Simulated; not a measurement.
# CaF2 (Fluorite, Fm-3m): zone-centre modes under pressure, part 2 of 3

Aim: how do the optical modes of CaF2 (Fluorite, Fm-3m) move with volume?

DFT LDA, scalar-relativistic, plane waves, PAW; PAW set soft_1.

So far. Step 3 (Tight relaxation): The forces vanish by symmetry and the pressure is -0.009 GPa, within the tolerances set. The cell now holds 12.59 Å³/atom.

### Step 4. Modes at rest

The modes at rest are the reference of the series, and the response to a field gives the dielectric tensor and the Born charges.

input.yaml reads:

```yaml
crystal:
  lattice:
    - [0.0, 2.6627689205, 2.6627689205]
    - [2.6627689205, 0.0, 2.6627689205]
    - [2.6627689205, 2.6627689205, 0.0]
  atoms:
    - { symbol: F, position: [0.25, 0.25, 0.25] }
    - { symbol: F, position: [0.75, 0.75, 0.75] }
    - { symbol: Ca, position: [0.0, 0.0, 0.0] }
kpoints:
  mp_grid: { grid: [8, 8, 8] }
hamiltonian:
  xc: lda
  pseudopotentials: { kind: paw, paw: { folder: soft_1 }, xc_functional: pbe }
scf:
  occupations: { method: fixed }
output:
  eigenvalues: true
phonons:
  method: dfpt
  dielectric: true
  rigid_motions: translations
  raman: true
```

On the command line:

```console
dft run input.yaml --threads 4 --pin off --max-ram 10240MiB --backend cpu --events-out ev --progress --plain --runs-dir out
```

Numbers of over 12 decimals in the logs are rounded to 6 here.

The program printed:

```text
[...]
Crystal: 3 atoms, lattice volume = 37.760 Å³
Basis set: ecut = 420 eV, 725 PW (Γ), exchange–correlation on 54×54×54 points (8 copies of the dense FFT grid, shifted against one another)
Bands: 16, of which v1, the nominal top of the filled ones, is band 12 counted from 1 (11 counted from 0)
Symmetry: 48 space group operations
k-points: 95 of 512 (irreducible under 4 space group operations, time reversal used)
[...]
SCF iter   1: F=—  HF=-3370.017437 eV  |F-HF|=—  |Δ(HF+E_count)|=         —  Δρ=1.78e-1  dr2=1.12e1  ethr=3.10e-3  ⟨swp⟩=4.7  Hψ=7775  notcnv=0  defer=164
[...]
SCF iter   9: F=-3366.665324 eV  HF=-3366.665324 eV  |F-HF|=7.28e-12  |Δ(HF+E_count)|=  3.23e-11  Δρ=1.31e-7  dr2=8.54e-12  ethr=1.00e-12  ⟨swp⟩=4.0  Hψ=6597  notcnv=0
SCF 1 converged in 9 iterations: F = -3366.665324 eV  dr2 = 8.54e-12
[...]
DFPT response loops at Γ: preconditioner auto → none (the input reference at scf.mixing.eps_inf says where Resta's filter doesn't serve); β = 0.50; Broyden in place of MSR1
── the response to a field inside a basis, on 8×8×8 k-points: an SCF that follows is theirs, and a resumed run solves both again ──
Bands: 13, of which v1, the nominal top of the filled ones, is band 12 counted from 1 (11 counted from 0)
k-points: 60 of 512 (irreducible under 12 space group operations)
[...]
Eigensolver: Dense (60 Hₖ)
SCF iter   1: F=—  HF=-3366.667252 eV  |F-HF|=—  |Δ(HF+E_count)|=         —  Δρ=7.72e-4  dr2=3.46e-5  ethr=1.00e-1
[...]
SCF iter   6: F=-3366.667237 eV  HF=-3366.667237 eV  |F-HF|=0.00e0  |Δ(HF+E_count)|=  1.23e-10  Δρ=7.85e-8  dr2=8.74e-13  ethr=2.69e-12
SCF 1 converged in 6 iterations: F = -3366.667237 eV  dr2 = 8.74e-13
[...]
SCF converged after 9 iterations
Free energy (F): -3366.665324 eV
[...]
Internal energy: -3366.665324 eV  (E = F + TS)
E sigma→0 (E₀):  -3366.665324 eV
Fermi energy:    3.664290 eV
[...]
--- Band table (eV; the first three rows and the last of 95) ---
  k-point 0: bands = [... 8 lower, 1.2480, 3.3924, 3.3924, 3.3924, 11.0432, 12.9857, 12.9857, 15.4658]
  k-point 1: bands = [... 8 lower, 1.4060, 3.1872, 3.3106, 3.3106, 11.4616, 13.0275, 13.0275, 15.2935]
  k-point 2: bands = [... 8 lower, 1.7776, 2.7606, 3.1069, 3.1069, 12.3835, 13.1244, 13.1244, 15.0115]
  k-point 94: bands = [... 8 lower, 2.5204, 2.5204, 3.3390, 3.5610, 12.1030, 13.6812, 13.9825, 13.9825]
--- Phonons (Γ-DFPT): 2 representative perturbations + reference, on 95 of 512 k-points (Σ response iterations 6) ---
  k mesh reduced under 4 symmetry operations, with k and −k counted as one. Each operation leaves every solved perturbation unchanged. A smaller set is not considered because the run solves the response to a homogeneous field
  ASR residual: 7.555e-5 → 0.000e0 eV/Å²; symmetrization residual: 9.335e-7 eV/Å²
  ASR residual per site (eV/Å²): 7.55e-5 7.55e-5 3.81e-5
  Γ frequencies (cm⁻¹): 0.00 0.00 0.00 277.87 277.87 277.87 338.81 338.81 338.81
  ε∞ (high-frequency dielectric tensor):
        2.369646    -0.000000     0.000000
        0.000000     2.369646     0.000000
       -0.000000     0.000000     2.369646
  ε⁰ (static dielectric tensor: ions relaxed, cell fixed):
        7.271849     0.000000     0.000000
        0.000000     7.271849     0.000000
        0.000000     0.000000     7.271849
  ε⁰ − ε∞ (ionic part):
        4.902204     0.000000     0.000000
        0.000000     4.902204     0.000000
        0.000000     0.000000     4.902204
  softest optical mode at Γ: 277.87 cm⁻¹; the repairs (sum rule, projections) moved no ω² at Γ by more than (1.10 cm⁻¹)²
  Born effective charges Z* (e; rows j = field, columns β = displacement):
    site 0:
        -1.19008    0.00000    0.00000
         0.00000   -1.19008    0.00000
         0.00000   -0.00000   -1.19008
    site 1:
        -1.19008   -0.00000    0.00000
         0.00000   -1.19008    0.00000
         0.00000   -0.00000   -1.19008
    site 2:
         2.38017    0.00000   -0.00000
        -0.00000    2.38017   -0.00000
         0.00000    0.00000    2.38017
  Z* charge neutrality: 1.653e-5 e pre-enforcement
  k-mesh period / interband length: 30.1 Å / 0.87 Å = 34.60 at k = (0.0000, 0.0000, 0.0000), direct gap 7.651 eV — 14 or more, which is no proof of convergence
  Raman tensors (in the event stream and the table raman_tensors.tsv): an entry may err by 3.2e-3 Å², one of the second-order susceptibility by 1.4e-20 pm/V (basis, points and sum rule); their sum over the sites missed zero by 5.205e-18 Å² ahead of its enforcement
  optical modes at Γ without the LO–TO term, one row a degenerate level:
      ω (cm⁻¹)  modes    IR ((D/Å)²/amu)  static Raman (Å⁴/amu)  depolarisation
        277.87      3            20.1028                 0.0000               —
        338.81      3             0.0000                 2.8644           0.750
  optical modes at Γ + LO–TO along q̂ = [1.0000, 0.0000, 0.0000]:
      ω (cm⁻¹)  modes    IR ((D/Å)²/amu)  static Raman (Å⁴/amu)  depolarisation
        277.87      2            13.4019                 0.0000               —
        338.81      3             0.0000                 2.8644           0.750
        486.76      1             6.7009                 0.0000               —
  optical modes at Γ + LO–TO along q̂ = [0.0000, 1.0000, 0.0000]:
      ω (cm⁻¹)  modes    IR ((D/Å)²/amu)  static Raman (Å⁴/amu)  depolarisation
        277.87      2            13.4019                 0.0000               —
        338.81      3             0.0000                 2.8644           0.750
        486.76      1             6.7009                 0.0000               —
  optical modes at Γ + LO–TO along q̂ = [0.0000, 0.0000, 1.0000]:
      ω (cm⁻¹)  modes    IR ((D/Å)²/amu)  static Raman (Å⁴/amu)  depolarisation
        277.87      2            13.4019                 0.0000               —
        338.81      3             0.0000                 2.8644           0.750
        486.76      1             6.7009                 0.0000               —
```

It took 66 s on 4 threads of Arm Neoverse V1, shared host; peak memory 0.74 GiB; 4.2 min of CPU time.

This step gave:

| Property | Result |
| --- | --- |
| sum-rule residual before enforcement | 7.55e-5 eV/Å² |
| miss of the charge sum rule | 1.65e-5 e |
| point group | m-3m |
| highest optical mode at the zone centre (no LO-TO term) | 338.8 cm⁻¹ |
| lowest optical zone-centre mode | 277.9 cm⁻¹ |
| mean high-frequency dielectric constant | 2.370 |
| largest Born charge (third of the trace) | 2.380 e |
| mean static dielectric constant | 7.272 |
| top of the zone-centre spectrum with the field | 486.8 cm⁻¹ |

Without the LO-TO term. Patterns of degenerate modes are one choice out of their space. The modes at Γ (shares of kinetic energy by element, %):

```csv
mode,frequency (cm⁻¹),symmetry,F %,Ca %
1,0.0,acoustic,49,51
2,0.0,acoustic,49,51
3,0.0,acoustic,49,51
4,277.9,T1u,51,49
5,277.9,T1u,51,49
6,277.9,T1u,51,49
7,338.8,T2g,100,0
8,338.8,T2g,100,0
9,338.8,T2g,100,0
```

Displacements in mode 5 (277.9 cm⁻¹), the largest set to 1:
```
F1   0.01 -1.00  0.85
F2   0.01 -1.00  0.85
Ca3 -0.01  0.95 -0.80
```

Displacements in mode 7 (338.8 cm⁻¹), the largest set to 1:
```
F1   0.00 -0.10 -1.00
F2   0.00  0.10  1.00
Ca3  0.00  0.00  0.00
```

Optical modes at the zone centre, without and with the macroscopic field of the longitudinal modes; each column is sorted by frequency, so a row need not hold one and the same mode. Modes with and without the field, by row:

```
rank among optical modes  no field (cm⁻¹)  q along (1, 0, 0) (cm⁻¹)
                       1            277.9                     277.9
                       2            277.9                     277.9
                       3            277.9                     338.8
                       4            338.8                     338.8
                       5            338.8                     338.8
                       6            338.8                     486.8
```

Born charge (rows field, columns displacement) (e), principal values of the symmetric part by kind of site:

| atom | atoms with these values | low | middle | high | mean |
| --- | --- | --- | --- | --- | --- |
| F1 | 2 | -1.19 | -1.19 | -1.19 | -1.19 |
| Ca3 | 1 | 2.38 | 2.38 | 2.38 | 2.38 |

In full for Ca3:

```
2.38 0.00 0.00
0.00 2.38 0.00
0.00 0.00 2.38
```

High-frequency dielectric tensor:

```
2.37 0.00 0.00
0.00 2.37 0.00
0.00 0.00 2.37
```

Static dielectric tensor (ions relaxed, fixed cell):

```
7.27 0.00 0.00
0.00 7.27 0.00
0.00 0.00 7.27
```

Transverse modes. Lines of the infrared spectrum (strongest = 100):

```csv
position (cm⁻¹),label,relative intensity
278,T1u,100
339,T2g,0.0
```

Activity x (w_L - w)^4 (n + 1)/w, 532 nm, 300 K; modes without the macroscopic field alone. Raman lines, with heights relative to the strongest:

```csv
position (cm⁻¹),label,relative intensity
278,T1u,0.0
339,T2g,100
```

Before it was imposed, the acoustic sum rule was missed by 7.6e-5 eV/Å² and the charge sum rule by 1.7e-5 e. Small misses are needed for a sound result but don't prove that mesh and cutoff are converged. The lowest optical mode is real, 278 cm⁻¹.

### Step 5. Ground state of a member: 1.06 times the volume at rest

The cell is set to 1.06 times the volume at rest; symmetry leaves nothing else free, so this is a single point.

input.yaml, the sections that differ from step 4:

```yaml
crystal:
  lattice:
    - [0.0, 2.7149933345, 2.7149933345]
    - [2.7149933345, 0.0, 2.7149933345]
    - [2.7149933345, 2.7149933345, 0.0]
  atoms:
    - { symbol: F, position: [0.25, 0.25, 0.25] }
    - { symbol: F, position: [0.75, 0.75, 0.75] }
    - { symbol: Ca, position: [0.0, 0.0, 0.0] }
output:
  forces: true
  stress: true
  eigenvalues: true
# kpoints, hamiltonian, scf: as in step 4
# phonons: removed
```

The program printed:

```text
[...]
Crystal: 3 atoms, lattice volume = 40.025 Å³
Basis set: ecut = 420 eV, 749 PW (Γ)
Bands: 16, of which v1, the nominal top of the filled ones, is band 12 counted from 1 (11 counted from 0)
Symmetry: 48 space group operations
[...]
k-points: 29 of 512
[...]
SCF iter   1: F=—  HF=-3370.080245 eV  |F-HF|=—  |Δ(HF+E_count)|=         —  Δρ=1.79e-1  dr2=1.20e1  ethr=3.10e-3  ⟨swp⟩=4.4  Hψ=2341  notcnv=0  defer=46
[...]
SCF iter   8: F=-3366.626558 eV  HF=-3366.626558 eV  |F-HF|=1.69e-9  |Δ(HF+E_count)|=   5.45e-8  Δρ=1.98e-6  dr2=1.88e-9  ethr=4.17e-10  ⟨swp⟩=6.3  Hψ=2590  notcnv=0
SCF 1 converged in 8 iterations: F = -3366.626558 eV  dr2 = 1.88e-9
[...]
SCF converged after 8 iterations
Free energy (F): -3366.626558 eV
[...]
Internal energy: -3366.626558 eV  (E = F + TS)
E sigma→0 (E₀):  -3366.626558 eV
Fermi energy:    3.069168 eV
[...]
--- Stress (GPa, compression-positive) ---
       -5.178582       0.000000       0.000000
       -0.000000      -5.178582       0.000000
        0.000000      -0.000000      -5.178582
  P = ⅓ Tr σ = -5.1786 GPa (-51.786 kbar)
--- Band table (eV; the first three rows and the last of 29) ---
  k-point 0: bands = [... 8 lower, 0.8513, 2.8063, 2.8063, 2.8063, 10.0947, 12.1790, 12.1790, 14.4015]
  k-point 1: bands = [... 8 lower, 0.9872, 2.6128, 2.7307, 2.7307, 10.5028, 12.2139, 12.2139, 14.2439]
  k-point 2: bands = [... 8 lower, 1.3106, 2.2111, 2.5397, 2.5397, 11.4231, 12.2966, 12.2966, 13.9795]
  k-point 28: bands = [... 8 lower, 1.9861, 1.9861, 2.7736, 2.9748, 11.3369, 12.8058, 13.0252, 13.0252]
```

It took 0.61 s on 4 threads; peak memory 0.27 GiB; 1.7 s of CPU time.

Numbers from this step:

| Item | Value |
| --- | --- |
| pressure | -5.179 GPa |
| gap on the k-mesh | 7.026 eV |
| volume per atom | 13.34 Å³ |

The forces vanish by symmetry, at a pressure of -5.18 GPa.

### Step 6. Zone-centre modes of the member: 1.06 times the volume at rest

The zone-centre modes follow for 1.06 times the volume at rest, with the response to a field.

input.yaml, as its differences from that of step 5:

```diff
@@ -17,4 +17,6 @@
 output:
-  forces: true
-  stress: true
   eigenvalues: true
+phonons:
+  method: dfpt
+  dielectric: true
+  rigid_motions: translations
```

The program printed:

```text
[...]
Crystal: 3 atoms, lattice volume = 40.025 Å³
Basis set: ecut = 420 eV, 749 PW (Γ), exchange–correlation on 54×54×54 points (8 copies of the dense FFT grid, shifted against one another)
Bands: 16, of which v1, the nominal top of the filled ones, is band 12 counted from 1 (11 counted from 0)
Symmetry: 48 space group operations
k-points: 95 of 512 (irreducible under 4 space group operations, time reversal used)
[...]
SCF iter   1: F=—  HF=-3370.080295 eV  |F-HF|=—  |Δ(HF+E_count)|=         —  Δρ=1.79e-1  dr2=1.20e1  ethr=3.10e-3  ⟨swp⟩=4.6  Hψ=7690  notcnv=0  defer=162
[...]
SCF iter   9: F=-3366.626558 eV  HF=-3366.626558 eV  |F-HF|=5.73e-11  |Δ(HF+E_count)|=  5.28e-10  Δρ=3.67e-7  dr2=6.21e-11  ethr=1.00e-12  ⟨swp⟩=8.0  Hψ=9744  notcnv=0
SCF 1 converged in 9 iterations: F = -3366.626558 eV  dr2 = 6.21e-11
[...]
SCF converged after 9 iterations
Free energy (F): -3366.626558 eV
[...]
Internal energy: -3366.626558 eV  (E = F + TS)
E sigma→0 (E₀):  -3366.626558 eV
Fermi energy:    3.069200 eV
[...]
--- Band table (eV; the first three rows and the last of 95) ---
  k-point 0: bands = [... 8 lower, 0.8513, 2.8064, 2.8064, 2.8064, 10.0947, 12.1790, 12.1790, 14.4014]
  k-point 1: bands = [... 8 lower, 0.9872, 2.6129, 2.7308, 2.7308, 10.5028, 12.2138, 12.2138, 14.2438]
  k-point 2: bands = [... 8 lower, 1.3106, 2.2111, 2.5398, 2.5398, 11.4231, 12.2966, 12.2966, 13.9794]
  k-point 94: bands = [... 8 lower, 1.9861, 1.9861, 2.7737, 2.9748, 11.3369, 12.8058, 13.0252, 13.0252]
[...]
ASR residual: 2.337e-4 → 0.000e0 eV/Å²; symmetrization residual: 2.027e-6 eV/Å²
  ASR residual per site (eV/Å²): 2.34e-4 2.34e-4 1.17e-4
  Γ frequencies (cm⁻¹): 0.00 0.00 0.00 236.34 236.34 236.34 307.53 307.53 307.53
  ε∞ (high-frequency dielectric tensor):
        2.330305    -0.000000    -0.000000
        0.000000     2.330305     0.000000
        0.000000    -0.000000     2.330305
  ε⁰ (static dielectric tensor: ions relaxed, cell fixed):
        8.650728    -0.000000    -0.000000
       -0.000000     8.650728    -0.000000
       -0.000000    -0.000000     8.650728
  ε⁰ − ε∞ (ionic part):
        6.320423    -0.000000    -0.000000
       -0.000000     6.320423    -0.000000
       -0.000000    -0.000000     6.320423
[...]
Born effective charges Z* (e; rows j = field, columns β = displacement):
    site 0:
        -1.18332   -0.00000    0.00000
        -0.00000   -1.18332   -0.00000
         0.00000    0.00000   -1.18332
    site 1:
        -1.18332   -0.00000    0.00000
        -0.00000   -1.18332   -0.00000
         0.00000    0.00000   -1.18332
    site 2:
         2.36663    0.00000   -0.00000
         0.00000    2.36663    0.00000
         0.00000   -0.00000    2.36663
  Z* charge neutrality: 1.943e-5 e pre-enforcement
[...]
optical modes at Γ without the LO–TO term, one row a degenerate level:
      ω (cm⁻¹)  modes    IR ((D/Å)²/amu)
        236.34      3            19.8748
        307.53      3             0.0000
  optical modes at Γ + LO–TO along q̂ = [1.0000, 0.0000, 0.0000]:
      ω (cm⁻¹)  modes    IR ((D/Å)²/amu)
        236.34      2            13.2499
        307.53      3             0.0000
        455.35      1             6.6249
  optical modes at Γ + LO–TO along q̂ = [0.0000, 1.0000, 0.0000]:
      ω (cm⁻¹)  modes    IR ((D/Å)²/amu)
        236.34      2            13.2499
        307.53      3             0.0000
        455.35      1             6.6249
  optical modes at Γ + LO–TO along q̂ = [0.0000, 0.0000, 1.0000]:
      ω (cm⁻¹)  modes    IR ((D/Å)²/amu)
        236.34      2            13.2499
        307.53      3             0.0000
        455.35      1             6.6249
```

Wall time 8.8 s (4 threads); peak memory 0.49 GiB.

Numbers from this step:

```
sum-rule residual before enforcement                    : 2.34e-4 eV/Å²
miss of the charge sum rule                             : 1.94e-5 e
highest optical mode at the zone centre (no LO-TO term) : 307.5 cm⁻¹
lowest optical zone-centre mode                         : 236.3 cm⁻¹
mean high-frequency dielectric constant                 : 2.330
largest Born charge (third of the trace)                : 2.367 e
mean static dielectric constant                         : 8.651
top of the zone-centre spectrum with the field          : 455.4 cm⁻¹
```

Without the LO-TO term. Patterns of degenerate modes are one choice out of their space. The modes at Γ (shares of kinetic energy by element, %):

| mode | frequency (cm⁻¹) | symmetry | F % | Ca % |
| --- | --- | --- | --- | --- |
| 1 | 0.0 | acoustic | 49 | 51 |
| 2 | 0.0 | acoustic | 49 | 51 |
| 3 | 0.0 | acoustic | 49 | 51 |
| 4 | 236.3 | T1u | 51 | 49 |
| 5 | 236.3 | T1u | 51 | 49 |
| 6 | 236.3 | T1u | 51 | 49 |
| 7 | 307.5 | T2g | 100 | 0 |
| 8 | 307.5 | T2g | 100 | 0 |
| 9 | 307.5 | T2g | 100 | 0 |

Transverse modes. Infrared lines, with heights relative to the strongest:

| position (cm⁻¹) | label | relative intensity |
| --- | --- | --- |
| 236 | T1u | 100 |
| 308 | T2g | 0.0 |

Without the LO-TO term the lowest optical mode is real, 236 cm⁻¹, and the highest lies at 307.5 cm⁻¹.

For the mean static dielectric tensor (ions relaxed, fixed cell), step 4 gave 7.27; this run, with volume ratio 1.06, gives 8.65 (+19 %).

### Step 7. Ground state of a member: 0.9 times the volume at rest

The cell is set to 0.9 times the volume at rest; symmetry leaves nothing else free, so this is a single point.

input.yaml, the sections that differ from step 6:

```yaml
crystal:
  lattice:
    - [0.0, 2.5708751264, 2.5708751264]
    - [2.5708751264, 0.0, 2.5708751264]
    - [2.5708751264, 2.5708751264, 0.0]
  atoms:
    - { symbol: F, position: [0.25, 0.25, 0.25] }
    - { symbol: F, position: [0.75, 0.75, 0.75] }
    - { symbol: Ca, position: [0.0, 0.0, 0.0] }
output:
  forces: true
  stress: true
  eigenvalues: true
# kpoints, hamiltonian, scf: as in step 6
# phonons: removed
```

The program printed:

```text
[...]
Crystal: 3 atoms, lattice volume = 33.984 Å³
Basis set: ecut = 420 eV, 645 PW (Γ)
Bands: 16, of which v1, the nominal top of the filled ones, is band 12 counted from 1 (11 counted from 0)
Symmetry: 48 space group operations
[...]
k-points: 29 of 512
[...]
--- Band table (eV; the first three rows and the last of 29) ---
  k-point 0: bands = [... 8 lower, 2.0331, 4.5617, 4.5617, 4.5617, 12.9056, 14.5275, 14.5275, 17.5368]
  k-point 1: bands = [... 8 lower, 2.2362, 4.3351, 4.4687, 4.4687, 13.3396, 14.5851, 14.5851, 17.3336]
  k-point 2: bands = [... 8 lower, 2.7145, 3.8635, 4.2425, 4.2425, 14.2470, 14.7132, 14.7132, 17.0184]
  k-point 28: bands = [... 8 lower, 3.5963, 3.5963, 4.4598, 4.7252, 13.5846, 15.3640, 15.8424, 15.8424]
[key lines of the parts left out:]
SCF converged after 8 iterations
Free energy (F): -3366.520403 eV
Fermi energy:    4.848488 eV
P = ⅓ Tr σ = 13.5668 GPa (135.668 kbar)
```

It took 0.48 s on 4 threads; peak memory 0.27 GiB; 1.3 s of CPU time.

Numbers from this step:

```
pressure          : 13.57 GPa
gap on the k-mesh : 8.057 eV
volume per atom   : 11.33 Å³
```

The forces vanish by symmetry, at a pressure of 13.57 GPa.

(Continued in part 3 of 3.)

[Logs are printed without paths, hosts, clocks, repeated set-up lines and the standing remarks that a program may print on its own settings, such as how far it seeks lower states.]

[Hosts, paths, dates, database ids (printed as entryN), source tags and the programs' standing remarks are cut or masked in the printed files.]
